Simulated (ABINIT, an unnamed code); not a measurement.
# GaS (P6_3/mmc): zone-centre phonons

Aim: the zone-centre modes of GaS (P6_3/mmc).

Program: ABINIT 10.8.3. Level of theory: DFT LDA, scalar-relativistic, plane waves, HGH norm-conserving pseudopotentials. Results are calculated unless marked as measured.

**1. The structure**

It takes space group P6_3/mmc (No. 194, hexagonal). Conventional cell: a = 3.539 Å, b = 3.539 Å, c = 15.225 Å, α = 90.00°, β = 90.00°, γ = 120.00°. Ga has 3 S at 2.31 Å and 1 Ga at 2.41 Å nearest. S has 3 Ga at 2.31 Å nearest. Farther neighbours and most contacts between anions are not listed.

Structure file:

```cif
data_structure
_symmetry_space_group_name_H-M 'P 1'
_symmetry_Int_Tables_number 1
_cell_length_a 3.5388
_cell_length_b 3.5388
_cell_length_c 15.2254
_cell_angle_alpha 90.000
_cell_angle_beta 90.000
_cell_angle_gamma 120.000
_cell_volume 165.13
loop_
_atom_site_label
_atom_site_type_symbol
_atom_site_fract_x
_atom_site_fract_y
_atom_site_fract_z
_atom_site_occupancy
Ga1 Ga 0.33333 0.66667 0.17091 1
Ga2 Ga 0.66667 0.33333 0.67091 1
Ga3 Ga 0.33333 0.66667 0.32909 1
Ga4 Ga 0.66667 0.33333 0.82909 1
S5 S 0.33333 0.66667 0.60024 1
S6 S 0.66667 0.33333 0.10024 1
S7 S 0.33333 0.66667 0.89976 1
S8 S 0.66667 0.33333 0.39976 1
```

**2. Relaxation**

The harmonic expansion needs vanishing forces, and a free crystal bears no stress, so cell and atoms are brought to rest. Stress is more sensitive to the basis than forces are: the last 3 Ha under the cutoff are smoothed with ecutsm, and the cutoff is raised above that of the later runs.

The starting cell comes from a relaxation made beforehand in the unnamed code (LDA, PseudoDojo NC).

relax.abi reads:

```
# relaxation
ionmov 2
optcell 2
dilatmx 1.08
ntime 40
tolmxf 1.0d-05
tolvrs 1.0d-14
prtwf 0
prtden 0
chksymtnons 0

# basis, mesh and filling
ecut 31.0
ecutsm 3.0
ixc 7
ngkpt 6 6 2
nshiftk 1
shiftk 0.0 0.0 0.0
istwfk *1
occopt 1
nband 18
nstep 100
diemac 9.0
prtebands 0
prtgsr 0
useylm 1

# cell and atoms
acell 6.687427833 6.687427833 28.771753
rprim 
    1.0 0.0 0.0
    -0.5 0.8660254038 0.0
    0.0 0.0 1.0
ntypat 2
znucl 31 16
natom 8
typat 1 1 1 1 2 2 2 2
xred 
    1/3 2/3 0.1709070629
    2/3 1/3 0.6709070629
    1/3 2/3 0.3290929371
    2/3 1/3 0.8290929371
    1/3 2/3 0.6002382192
    2/3 1/3 0.1002382192
    1/3 2/3 0.8997617808
    2/3 1/3 0.3997617808
pp_dirpath "./pseudo"
pseudos "Ga.hgh, S.hgh"
```

Started as:

```sh
$ OMP_NUM_THREADS=1 mpirun -n 4 abinit relax.abi > relax.log
```

Numbers of over 12 decimals in the logs are rounded to 6 here.

relax.abo, the main output file:

```text
[banners, grids, parts of the stress and lines that vanish by symmetry left out]
- input  file    -> relax.abi
- output file    -> relax.abo
- root for input  files -> relaxi
[...]
Symmetries : space group P6_3/m m c (#194); Bravais hP (primitive hexag.)
[...]
mpw =       11634          nfft =      256000          nkpt =          14
[...]
== DATASET  1 ==================================================================
[...]
cutoff_energies: {ecut:  31.0, pawecutdg:  -1.0, }
[...]
Exchange-correlation functional for the present dataset will be:
  LDA: Perdew-Wang 92 LSD fit to Ceperley-Alder data - ixc=7
[...]
ETOT  1  -49.841860056640    -4.984E+01 2.349E-02 4.632E+03
 ETOT  2  -50.067311032016    -2.255E-01 1.020E-03 2.905E+03
 ETOT  3  -50.206331334480    -1.390E-01 9.795E-04 1.876E+01
 ETOT  4  -50.207083073851    -7.517E-04 9.983E-06 6.887E-01
 ETOT  5  -50.207140247167    -5.717E-05 1.060E-06 1.384E-02
[...]
At SCF step   13       vres2   =  2.46E-15 < tolvrs=  1.00E-14 =>converged.
[...]
sigma(1 1)=  1.05096162E-04  sigma(3 2)=  0.00000000E+00
  sigma(2 2)=  1.05096162E-04  sigma(3 1)=  0.00000000E+00
  sigma(3 3)=  1.08443437E-04  sigma(2 1)=  0.00000000E+00
[...]
convergence: {deltae:  1.037E-12, res2:  2.459E-15, residm:  2.560E-17, diffor: null, }
etotal    :  -5.02071409E+01
[...]
ETOT  1  -50.207909873529    -5.021E+01 3.160E-01 5.385E+00
[...]
At SCF step   11       vres2   =  8.72E-16 < tolvrs=  1.00E-14 =>converged.
[...]
sigma(1 1)=  7.90183740E-05  sigma(3 2)=  0.00000000E+00
  sigma(2 2)=  7.90183740E-05  sigma(3 1)=  0.00000000E+00
  sigma(3 3)=  8.40796190E-05  sigma(2 1)=  0.00000000E+00
[...]
convergence: {deltae: -2.181E-12, res2:  8.721E-16, residm:  1.842E-19, diffor: null, }
etotal    :  -5.02083341E+01
[...]
ETOT  1  -50.206437597421    -5.021E+01 7.683E-01 3.806E+01
[...]
At SCF step   11       vres2   =  9.02E-15 < tolvrs=  1.00E-14 =>converged.
[...]
sigma(1 1)= -4.22587006E-06  sigma(3 2)=  0.00000000E+00
  sigma(2 2)= -4.22587009E-06  sigma(3 1)=  0.00000000E+00
  sigma(3 3)=  4.22634773E-06  sigma(2 1)=  0.00000000E+00
[...]
convergence: {deltae: -3.055E-13, res2:  9.015E-15, residm:  9.099E-19, diffor: null, }
etotal    :  -5.02098113E+01
[...]
ETOT  1  -50.209735425503    -5.021E+01 8.854E-10 3.759E+00
[...]
At SCF step   10       vres2   =  9.72E-15 < tolvrs=  1.00E-14 =>converged.
[...]
sigma(1 1)= -5.64929307E-07  sigma(3 2)=  0.00000000E+00
  sigma(2 2)= -5.64929329E-07  sigma(3 1)=  0.00000000E+00
  sigma(3 3)=  4.07092707E-06  sigma(2 1)=  0.00000000E+00
[...]
convergence: {deltae: -2.970E-12, res2:  9.719E-15, residm:  7.015E-20, diffor: null, }
etotal    :  -5.02098521E+01
[...]
ETOT  1  -50.208972238733    -5.021E+01 3.512E-04 2.934E+01
[...]
sigma(1 1)=  2.43244804E-06  sigma(3 2)=  0.00000000E+00
  sigma(2 2)=  2.43244801E-06  sigma(3 1)=  0.00000000E+00
[...]
convergence: {deltae: -2.487E-13, res2:  7.104E-16, residm:  2.250E-20, diffor: null, }
etotal    :  -5.02099044E+01
[...]
ETOT  1  -50.209904871207    -5.021E+01 9.995E-05 2.004E-02
[...]
convergence: {deltae:  9.237E-13, res2:  1.655E-16, residm:  1.772E-20, diffor: null, }
etotal    :  -5.02099059E+01
[...]
ETOT  1  -50.209905678102    -5.021E+01 1.347E-05 7.282E-02
[...]
convergence: {deltae: -5.258E-13, res2:  2.273E-15, residm:  9.191E-20, diffor: null, }
etotal    :  -5.02099111E+01
[...]
ETOT  1  -50.209910275875    -5.021E+01 1.273E-07 1.377E-01
[...]
convergence: {deltae:  1.592E-12, res2:  1.339E-17, residm:  3.261E-21, diffor: null, }
etotal    :  -5.02099167E+01
[...]
ETOT  1  -50.209892557812    -5.021E+01 6.876E-05 8.495E-01
[...]
convergence: {deltae:  1.585E-12, res2:  1.519E-16, residm:  7.370E-21, diffor: null, }
etotal    :  -5.02099232E+01
[...]
ETOT  1  -50.209888307306    -5.021E+01 4.055E-09 1.115E+00
[...]
convergence: {deltae: -1.215E-12, res2:  1.704E-15, residm:  5.365E-19, diffor: null, }
etotal    :  -5.02099273E+01
[...]
ETOT  1  -50.209882110329    -5.021E+01 2.610E-09 1.416E+00
[...]
convergence: {deltae: -9.166E-13, res2:  1.779E-15, residm:  2.935E-19, diffor: null, }
etotal    :  -5.02099307E+01
[...]
ETOT  1  -50.209839324102    -5.021E+01 3.987E-09 2.877E+00
[...]
convergence: {deltae: -2.466E-12, res2:  6.915E-15, residm:  5.450E-19, diffor: null, }
etotal    :  -5.02099349E+01
[...]
ETOT  1  -50.209770270119    -5.021E+01 8.043E-09 5.280E+00
[...]
convergence: {deltae:  1.030E-12, res2:  8.529E-17, residm:  9.399E-21, diffor: null, }
etotal    :  -5.02099402E+01
[...]
ETOT  1  -50.209862864267    -5.021E+01 5.901E-09 2.615E+00
[...]
convergence: {deltae: -3.553E-13, res2:  3.340E-15, residm:  7.757E-20, diffor: null, }
etotal    :  -5.02099435E+01
[...]
ETOT  1  -50.209942810028    -5.021E+01 2.413E-09 4.926E-02
[...]
At SCF step   10       vres2   =  1.27E-15 < tolvrs=  1.00E-14 =>converged.
[...]
sigma(2 2)=  5.30244697E-07  sigma(3 1)=  0.00000000E+00
  sigma(3 3)=  5.19102450E-07  sigma(2 1)=  0.00000000E+00
[...]
convergence: {deltae:  1.108E-12, res2:  1.274E-15, residm:  1.330E-20, diffor: null, }
etotal    :  -5.02099444E+01
[...]
ETOT  1  -50.209942662851    -5.021E+01 8.207E-09 4.860E-02
[...]
ETOT  9  -50.209944448425    -2.260E-12 5.321E-19 2.906E-14
 ETOT 10  -50.209944448422     2.331E-12 8.977E-21 9.618E-17
 At SCF step   10       vres2   =  9.62E-17 < tolvrs=  1.00E-14 =>converged.
[...]
sigma(1 1)=  6.68213357E-08  sigma(3 2)=  0.00000000E+00
  sigma(2 2)=  6.68213139E-08  sigma(3 1)=  0.00000000E+00
  sigma(3 3)=  6.53786442E-09  sigma(2 1)=  0.00000000E+00
[...]
convergence: {deltae:  2.331E-12, res2:  9.618E-17, residm:  8.977E-21, diffor: null, }
etotal    :  -5.02099444E+01
[...]
At Broyd/MD step  16, gradients are converged :
[...]
sigma(1 1)=  6.68213357E-08  sigma(3 2)=  0.00000000E+00
  sigma(2 2)=  6.68213139E-08  sigma(3 1)=  0.00000000E+00
  sigma(3 3)=  6.53786442E-09  sigma(2 1)=  0.00000000E+00
[...]
- sigma(1 1)=  1.96595157E-03  sigma(3 2)=  0.00000000E+00
- sigma(2 2)=  1.96595093E-03  sigma(3 1)=  0.00000000E+00
- sigma(3 3)=  1.92350612E-04  sigma(2 1)=  0.00000000E+00
[...]
fcart     -5.6095379462E-29  3.8275170147E-29  9.9494777617E-07
           strten      6.6821335729E-08  6.6821313854E-08  6.5378644186E-09
================================================================================

[key lines of the parts left out:]
pressure_GPa:  -1.3748E-03
Total energy (etotal) [Ha]= -5.02099444484225E+01
```

The job ended after 7.7 min (4 MPI ranks of Arm Neoverse V2, shared host).

Step by step:

```
step  energy less that of the first step (eV)  largest force (eV/Å)  volume (Å³)
   1                                   0.0000                0.3903       165.13
   2                                  -0.0325                0.2787       163.55
   3                                  -0.0727                0.1738       158.93
   4                                  -0.0738                0.1294       158.99
   5                                  -0.0752                0.0164       158.80
   6                                  -0.0752                0.0150       158.76
   7                                  -0.0754                0.0116       158.67
   8                                  -0.0755                0.0119       158.68
   9                                  -0.0757                0.0166       158.83
  10                                  -0.0758                0.0215       159.03
  11                                  -0.0759                0.0240       159.24
  12                                  -0.0760                0.0231       159.48
  13                                  -0.0762                0.0162       159.74
  14                                  -0.0763                0.0060       159.85
  15                                  -0.0763                0.0010       159.81
  16                                  -0.0763                0.0002       159.77
```

```
conventional cell, symmetrised  before   after  change
                         a (Å)   3.539   3.493  -1.3 %
                         b (Å)   3.539   3.493  -1.3 %
                         c (Å)  15.225  15.123  -0.7 %
              volume (Å³/atom)   20.64   19.97  -3.2 %
```

The atoms that moved most (Å, as changes of fractional coordinates times the final cell):

```
atom     dx     dy      dz  length
  S7  0.000  0.000  -0.030   0.030
  S8  0.000  0.000  -0.030   0.030
  S6  0.000  0.000   0.030   0.030
  S5  0.000  0.000   0.030   0.030
 Ga1  0.000  0.000   0.016   0.016
 Ga3  0.000  0.000  -0.016   0.016
 Ga4  0.000  0.000  -0.016   0.016
 Ga2  0.000  0.000   0.016   0.016
```

The relaxed structure:

```xyz
8
Lattice="3.4927 0.0000 0.0000 -1.7463 3.0247 0.0000 0.0000 0.0000 15.1234" Properties=species:S:1:pos:R:3 pbc="T T T"
Ga    0.0000    2.0165    2.6004
Ga    1.7463    1.0082   10.1621
Ga    0.0000    2.0165    4.9613
Ga    1.7463    1.0082   12.5230
S     0.0000    2.0165    9.1077
S     1.7463    1.0082    1.5461
S     0.0000    2.0165   13.5773
S     1.7463    1.0082    6.0156
```

Numbers from this step:

| Quantity | Value |
| --- | --- |
| volume per atom | 19.97 Å³ |
| pressure | -0.001375 GPa |

The volume changes by -3.2 % from the cell with which this run began.

**3. Self-consistent run for the response**

The response is built on these wavefunctions, so the potential is converged far more tightly than an energy would need. The mesh is shifted off Γ, since shifted meshes converge sums over the zone faster.

gs.abi reads:

```
# ground state
tolvrs 1.0d-16
prtden 1
prtwf 1

# basis, mesh and filling
ecut 24.0
ixc 7
ngkpt 6 6 2
nshiftk 1
shiftk 0.0 0.0 0.5
istwfk *1
occopt 1
nband 18
nstep 100
diemac 9.0
prtebands 0
prtgsr 0
useylm 1

# cell and atoms
acell 6.600164251 6.600164251 28.57903014
rprim 
    1.0 0.0 0.0
    -0.5 0.8660254038 0.0
    0.0 0.0 1.0
ntypat 2
znucl 31 16
natom 8
typat 1 1 1 1 2 2 2 2
xred 
    1/3 2/3 0.1719467813
    2/3 1/3 0.6719467813
    1/3 2/3 0.3280532187
    2/3 1/3 0.8280532187
    1/3 2/3 0.6022301180
    2/3 1/3 0.1022301180
    1/3 2/3 0.8977698820
    2/3 1/3 0.3977698820
pp_dirpath "./pseudo"
pseudos "Ga.hgh, S.hgh"
```

Started as:

```sh
$ OMP_NUM_THREADS=1 mpirun -n 4 abinit gs.abi > gs.log
```

gs.abo, the main output file:

```text
[banners, grids, parts of the stress and lines that vanish by symmetry left out]
- input  file    -> gs.abi
- output file    -> gs.abo
- root for input  files -> gsi
[...]
Symmetries : space group P6_3/m m c (#194); Bravais hP (primitive hexag.)
[...]
mpw =        6117          nfft =      115200          nkpt =           7
[...]
== DATASET  1 ==================================================================
[...]
cutoff_energies: {ecut:  24.0, pawecutdg:  -1.0, }
[...]
Exchange-correlation functional for the present dataset will be:
  LDA: Perdew-Wang 92 LSD fit to Ceperley-Alder data - ixc=7
[...]
ETOT  1  -49.860609075606    -4.986E+01 3.356E-02 1.851E+03
 ETOT  2  -50.088700171108    -2.281E-01 1.886E-05 1.118E+03
 ETOT  3  -50.205195220572    -1.165E-01 8.556E-04 6.496E+00
 ETOT  4  -50.205812538780    -6.173E-04 7.742E-06 3.975E-01
 ETOT  5  -50.205867857742    -5.532E-05 6.959E-07 9.129E-03
[...]
ETOT 12  -50.205868522296     2.231E-12 2.495E-19 1.050E-14
 ETOT 13  -50.205868522296     1.705E-13 8.323E-21 3.379E-17
 At SCF step   13       vres2   =  3.38E-17 < tolvrs=  1.00E-16 =>converged.
[...]
sigma(1 1)=  1.60243350E-05  sigma(3 2)=  0.00000000E+00
  sigma(2 2)=  1.60243349E-05  sigma(3 1)=  0.00000000E+00
  sigma(3 3)=  1.70370758E-05  sigma(2 1)=  0.00000000E+00
[...]
convergence: {deltae:  1.705E-13, res2:  3.379E-17, residm:  8.323E-21, diffor: null, }
etotal    :  -5.02058685E+01
[...]
sigma(1 1)=  1.60243350E-05  sigma(3 2)=  0.00000000E+00
  sigma(2 2)=  1.60243349E-05  sigma(3 1)=  0.00000000E+00
  sigma(3 3)=  1.70370758E-05  sigma(2 1)=  0.00000000E+00
[...]
- sigma(1 1)=  4.71452211E-01  sigma(3 2)=  0.00000000E+00
- sigma(2 2)=  4.71452211E-01  sigma(3 1)=  0.00000000E+00
- sigma(3 3)=  5.01248075E-01  sigma(2 1)=  0.00000000E+00
[...]
fcart     -2.0398319805E-29  3.5330926291E-29  9.3042944379E-05
           strten      1.6024334956E-05  1.6024334933E-05  1.7037075793E-05
================================================================================

[key lines of the parts left out:]
pressure_GPa:  -4.8138E-01
```

It took 10 s on 4 MPI ranks.

This step gave:

```
pressure : -0.4814 GPa
```

The cell stands at -0.48 GPa: the relaxation ran with a smoothed and higher cutoff and on another k mesh.

**4. Empty bands**

Empty bands on the ground state's density check that the gap assumed so far is there in this cell.

gap.abi reads:

```
# empty bands on the ground state's density
iscf -2
getden_filepath "gso_DEN"
tolwfr 1.0d-12
nbdbuf 2
prtwf 0

# basis, mesh and filling
ecut 24.0
ixc 7
ngkpt 6 6 2
nshiftk 1
shiftk 0.0 0.0 0.0
istwfk *1
occopt 1
nband 22
nstep 100
diemac 9.0
prtebands 0
prtgsr 0
useylm 1

# cell and atoms
acell 6.600164251 6.600164251 28.57903014
rprim 
    1.0 0.0 0.0
    -0.5 0.8660254038 0.0
    0.0 0.0 1.0
ntypat 2
znucl 31 16
natom 8
typat 1 1 1 1 2 2 2 2
xred 
    1/3 2/3 0.1719467813
    2/3 1/3 0.6719467813
    1/3 2/3 0.3280532187
    2/3 1/3 0.8280532187
    1/3 2/3 0.6022301180
    2/3 1/3 0.1022301180
    1/3 2/3 0.8977698820
    2/3 1/3 0.3977698820
pp_dirpath "./pseudo"
pseudos "Ga.hgh, S.hgh"
```

Started as:

```sh
$ OMP_NUM_THREADS=1 mpirun -n 4 abinit gap.abi > gap.log
```

gap.abo, the main output file:

```text
[banners, grids, parts of the stress and lines that vanish by symmetry left out]
- input  file    -> gap.abi
- output file    -> gap.abo
- root for input  files -> gapi
[...]
Symmetries : space group P6_3/m m c (#194); Bravais hP (primitive hexag.)
[...]
mpw =        6112          nfft =      115200          nkpt =          14
[...]
== DATASET  1 ==================================================================
[...]
cutoff_energies: {ecut:  24.0, pawecutdg:  -1.0, }
[...]
Exchange-correlation functional for the present dataset will be:
  LDA: Perdew-Wang 92 LSD fit to Ceperley-Alder data - ixc=7
[...]
-outvars: echo values of variables after computation
            acell      6.6001642510E+00  6.6001642510E+00  2.8579030140E+01 Bohr
================================================================================
```

Elapsed: 10 s, on 4 MPI ranks.

Read from the output:

```
gap on the k-mesh : 1.391 eV
```

In this cell the gap on the mesh is 1.4 eV, indirect (smallest direct 2.1 eV), so fixed occupations hold.

[end of part 1 of 3]

[Host names and launcher messages were left out of these logs when they were recorded.]

[Logs are printed without paths, hosts, clocks, repeated set-up lines and the standing remarks that a program may print on its own settings, such as how far it seeks lower states.]

[Hosts, paths, dates, database ids (printed as entryN), source tags and the programs' standing remarks are cut or masked in the printed files.]
